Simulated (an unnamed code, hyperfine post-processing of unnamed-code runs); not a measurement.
# 19F NMR of paramagnetic KCrF3, part 2 of 2

Aim: the shifts that the unpaired electrons of Cr give to the NMR lines of 19F and 39K in KCrF3 at 320 K.

DFT, PBEsol+U, plane-wave PAW, default files, collinear spin, scalar-relativistic.

So far: The structure; Saturated spin state.

In doubt: where a d or f shell is part filled, a hybrid can land on a higher state (unnamed code), so the values of those runs are not to be relied on.

## (2) Saturated spin state (continued)

Spin density in the ac plane of the conventional cell at fractional y = 0.000, with atoms of Cr and K and F within 0.2 Å of it.

Values in e/Å³, 23 rows by 16 columns, each cell a mean:
```
 3.3  1.6  0.4  0.1  0.0  0.0  0.0  0.0  0.0  0.0  0.0  0.0  0.0  0.2  0.9  2.6
 0.3  0.4  0.2  0.0  0.0  0.0  0.0  0.0  0.0  0.0  0.0  0.0  0.0  0.1  0.3  0.4
 0.0  0.1  0.0  0.0  0.0  0.0  0.0  0.0  0.0  0.0  0.0  0.0  0.0  0.0  0.1  0.0
 0.0  0.0  0.0  0.0  0.0  0.0  0.0  0.0  0.0  0.0  0.0  0.0  0.0  0.0  0.0  0.0
-0.1  0.0  0.0  0.0  0.0  0.0  0.0  0.0  0.0  0.0  0.0  0.0  0.0  0.0  0.0  0.0
 0.1  0.0  0.0  0.0  0.0  0.0  0.0  0.0  0.0  0.0  0.0  0.0  0.0  0.0  0.0  0.1
 0.0  0.0  0.0  0.0  0.0  0.0  0.0  0.0  0.0  0.0  0.0  0.0  0.0  0.0  0.0  0.0
 0.0  0.0  0.0  0.0  0.0  0.0  0.0  0.0  0.0  0.0  0.0  0.0  0.0  0.0  0.0  0.0
 0.2  0.1  0.1  0.0  0.0  0.0  0.0  0.0  0.0  0.0  0.0  0.0  0.0  0.0  0.1  0.2
 1.1  0.6  0.2  0.0  0.0  0.0  0.0  0.0  0.0  0.0  0.0  0.0  0.0  0.1  0.3  0.9
 3.6  1.6  0.4  0.1  0.0  0.0  0.0  0.0  0.0  0.0  0.0  0.0  0.0  0.2  0.9  2.7
 4.8  2.0  0.4  0.1  0.0  0.0  0.0  0.0  0.0  0.0  0.0  0.0  0.0  0.2  1.1  3.6
 2.2  1.1  0.3  0.1  0.0  0.0  0.0  0.0  0.0  0.0  0.0  0.0  0.0  0.1  0.6  1.8
 0.5  0.3  0.1  0.0  0.0  0.0  0.0  0.0  0.0  0.0  0.0  0.0  0.0  0.1  0.2  0.4
 0.1  0.1  0.0  0.0  0.0  0.0  0.0  0.0  0.0  0.0  0.0  0.0  0.0  0.0  0.0  0.1
 0.0  0.0  0.0  0.0  0.0  0.0  0.0  0.0  0.0  0.0  0.0  0.0  0.0  0.0  0.0  0.0
 0.0  0.0  0.0  0.0  0.0  0.0  0.0  0.0  0.0  0.0  0.0  0.0  0.0  0.0  0.0  0.0
 0.0  0.0  0.0  0.0  0.0  0.0  0.0  0.0  0.0  0.0  0.0  0.0  0.0  0.0  0.0  0.1
-0.1  0.0  0.0  0.0  0.0  0.0  0.0  0.0  0.0  0.0  0.0  0.0  0.0  0.0  0.0  0.0
 0.0  0.0  0.0  0.0  0.0  0.0  0.0  0.0  0.0  0.0  0.0  0.0  0.0  0.0  0.0  0.0
 0.0  0.2  0.1  0.0  0.0  0.0  0.0  0.0  0.0  0.0  0.0  0.0  0.0  0.1  0.1  0.1
 1.3  0.9  0.3  0.1  0.0  0.0  0.0  0.0  0.0  0.0  0.0  0.0  0.0  0.1  0.6  1.2
 4.7  2.0  0.4  0.1  0.0  0.0  0.0  0.0  0.0  0.0  0.0  0.0  0.0  0.2  1.0  3.6
```
Columns run along a (5.8 Å), rows up along c (8.5 Å), edges of the conventional cell, whose origin can differ from the input's. Atoms in or near the plane, at fractional coordinates: Cr at (0.00, 0.00), Cr at (0.00, 0.50), K at (0.50, 0.75), K at (0.50, 0.25), F at (0.00, 0.77), F at (0.00, 0.23).

## (3) Reversing single moments

Above the ordering point the moments are not free: their couplings set the Weiss constant, which scales every shift. Reversing one ion measures these couplings, and shows at once how much of each shift that ion sends.

Contents of input.yaml:

```yaml
crystal:
  lattice:
    - [-2.911302295, 2.911302295, 4.245599]
    - [2.911302295, -2.911302295, 4.245599]
    - [2.911302295, 2.911302295, -4.245599]
  atoms:
    - { symbol: Cr, position: [0.0, 0.0, 0.0], spin: -3.1 }
    - { symbol: Cr, position: [0.5, 0.5, 0.0], spin: 3.1 }
    - { symbol: K, position: [0.75, 0.25, 0.5] }
    - { symbol: K, position: [0.25, 0.75, 0.5] }
    - { symbol: F, position: [0.7816358064, 0.6969397172, 0.4785755236] }
    - { symbol: F, position: [0.2183641936, 0.3030602828, 0.5214244764] }
    - { symbol: F, position: [0.6969397172, 0.2183641936, 0.9153039107] }
    - { symbol: F, position: [0.3030602828, 0.7816358064, 0.0846960893] }
    - { symbol: F, position: [0.7706787235, 0.7706787235, 0.0] }
    - { symbol: F, position: [0.2293212765, 0.2293212765, 0.0] }
magnetization:
  spin_polarized: true
kpoints:
  mp_grid: { grid: [6, 6, 6] }
scf:
  lower_state_search: "off"
  occupations: { method: fermi_dirac, width: 0.02 }
hamiltonian:
  xc: pbesol
  hubbard: [{ species: Cr, l: d, u_eff: 3.7 }]
output:
  efg:
    contact_densities: true
    quadrupole_moments_barn: { Cr: -0.15, K: 0.0603 }
  forces: false
```

The run is started by

```bash
> dft run input.yaml --threads 4 --pin off --max-ram 8192MiB --backend cpu --events-out ev --progress --plain --runs-dir out
```

Numbers of over 12 decimals in the logs are rounded to 6 here.

The log of the run:

```text
[a pick of lines, long numbers rounded; other set-up, energy and force rows are left out]
[...]
atom   1  Cr V_zz =    +7.207350   η = 0.0000   by run symmetry: allowed   C_q = -26.1409 MHz
[...]
atom   2  Cr V_zz =    -7.290898   η = 0.0000   by run symmetry: allowed   C_q = +26.4440 MHz
[...]
atom   3  K  V_zz =    -0.919793   η = 0.0000   by run symmetry: allowed   C_q = -1.3411 MHz
[...]
atom   4  K  V_zz =    -0.919793   η = 0.0000   by run symmetry: allowed   C_q = -1.3411 MHz
[...]
atom   5  F  V_zz =    +7.825528   η = 0.0255   by run symmetry: allowed
[...]
atom   6  F  V_zz =    +7.825528   η = 0.0255   by run symmetry: allowed
[...]
atom   7  F  V_zz =    +7.825528   η = 0.0255   by run symmetry: allowed
[...]
atom   8  F  V_zz =    +7.825528   η = 0.0255   by run symmetry: allowed
[...]
atom   9  F  V_zz =    +6.909391   η = 0.0000   by run symmetry: allowed
[...]
atom  10  F  V_zz =    +6.909391   η = 0.0000   by run symmetry: allowed
[...]
Occupation matrices written to <dir>
```

Run time: 8.7 s. Hardware: 4 threads of Intel Xeon Platinum 8375C at 2.90GHz (Ice Lake), shared host; peak memory 0.95 GiB.

The parallel state has -14538.4625 eV at zero smearing. Each flip reverses one ion with all its periodic images. It gives an energy and, by half the change of the contact field, the share of that set of ions in each shift at 320 K (ppm; atoms of one site can get unlike shares):

```tsv
atom reversed	energy (eV)	change (meV)	F(1)	F(2)	K
Cr1	-14538.3997	62.8	11200	-1010	98
Cr2	-14538.3997	62.8	-859	20500	125
```

In mean-field theory Θ = ΔE (S + 1) / (6 S k_B), as a plain mean over the flips, not weighted by how often each ion occurs: Θ = 182 K. Couplings between an ion and its own images are missing, but in this cell they lie beyond the nearest magnetic neighbours. Θ = 0 is used for the shifts.

## (4) The ladder of functionals

Spin transfer to the ligands hangs on how far the functional delocalises the open shell, so other levels show how much the fields depend on it.

Contact fields (T) with all moments parallel; times on 4 threads of Intel Xeon Platinum 8375C at 2.90GHz (Ice Lake), shared host. HSE06 ran on a 4×4×4 mesh, against 6×6×6 for the first row. r2SCANh ran on a 4×4×4 mesh, against 6×6×6 for the first row. Each level takes the cutoff that its files ask for.

```tsv
level	moment (μB)	time	F(1)	F(2)	K
PBEsol +U Cr 3.7 eV	8.00	9.9 s	2.46	4.64	0.0531
PBEsol +U Cr 4.5 eV	8.00	11 s	2.27	4.27	0.0505
LDA +U Cr 2.5 eV	8.00	9.7 s	2.44	5.03	-0.00616
HSE06 (in doubt)	8.00	54 s	3.05	5.15	-0.121
r2SCANh (in doubt)	8.00	77 s	3.90	6.45	-0.130
```

## (5) Shifts at temperature

The shift is δ = B · g μB (S + 1) / (3 k_B (T − Θ)) with g = 2; at 320 K and Θ = 0 K one tesla gives 4198 ppm. The anisotropy is a sum over point dipoles on the Cr ions, scaled alike; on atoms bound to Cr, spin in their own p shell adds an anisotropy that this leaves out.

```tsv
site	nucleus	δ_iso (ppm)	with the calculated Θ	reduced anisotropy (ppm)	asymmetry
F(1)	19F	10300	24000	6230	0.07
F(2)	19F	19500	45300	6350	0.00
K	39K	223	518	79	0.00
```

The reduced anisotropy is δ_zz − δ_iso, with zz the principal value farthest from δ_iso. The Weiss constant adds its own doubt: exchange couplings from semilocal functionals with a U can miss even their sign, and a Θ lower by 100 K would lower every shift by 24 %.

## (6) What came out

```json
{
 "spin of Cr": "2.00",
 "Weiss constant, mean field (rough, not used)": "182 K",
 "19F contact shift at 320 K, Θ = 0 K": "10300, 19500 ppm",
 "39K contact shift at 320 K, Θ = 0 K": "223 ppm"
}
```

At 320 K the Cr moments shift 19F on F(1) by 10300 ppm, 19F on F(2) by 19500 ppm and 39K on K by 223 ppm, scaled with a pure Curie law. No measured Weiss constant is at hand, and the one from single flips is too rough to scale with, so the shifts are given for a pure Curie law; the couplings found are strong, so their size is uncertain by a factor of two or more. The calculated Θ of 182 K would multiply them by 2.32. Over the levels shown that keep the moment and carry no mark, the field at F(1) runs from 2.27 T (PBEsol +U Cr 4.5 eV) to 2.46 T (PBEsol +U Cr 3.7 eV); among the sites in the table it changes sign at K. On K the levels differ even in sign, so neither size nor sign of that shift is settled. 2 further runs of this session (trial settings, or flips that did not finish) are not shown. All this holds only well above the ordering temperature and the strongest exchange, neither of which is computed. The orbital (chemical) shift and the pseudocontact shift from g anisotropy are not included. For anions bound to the magnetic ion the point-dipole anisotropy lacks the spin in their own p orbitals, and their lines are broad and relax fast. The dipole sum is for a spherical crystallite; bulk susceptibility, which broadens real lines, and quadrupolar couplings are left out.

[Logs are printed without paths, hosts, clocks, repeated set-up lines and the standing remarks that a program may print on its own settings, such as how far it seeks lower states.]

[Hosts, paths, dates, database ids (printed as entryN), source tags and the programs' standing remarks are cut or masked in the printed files.]
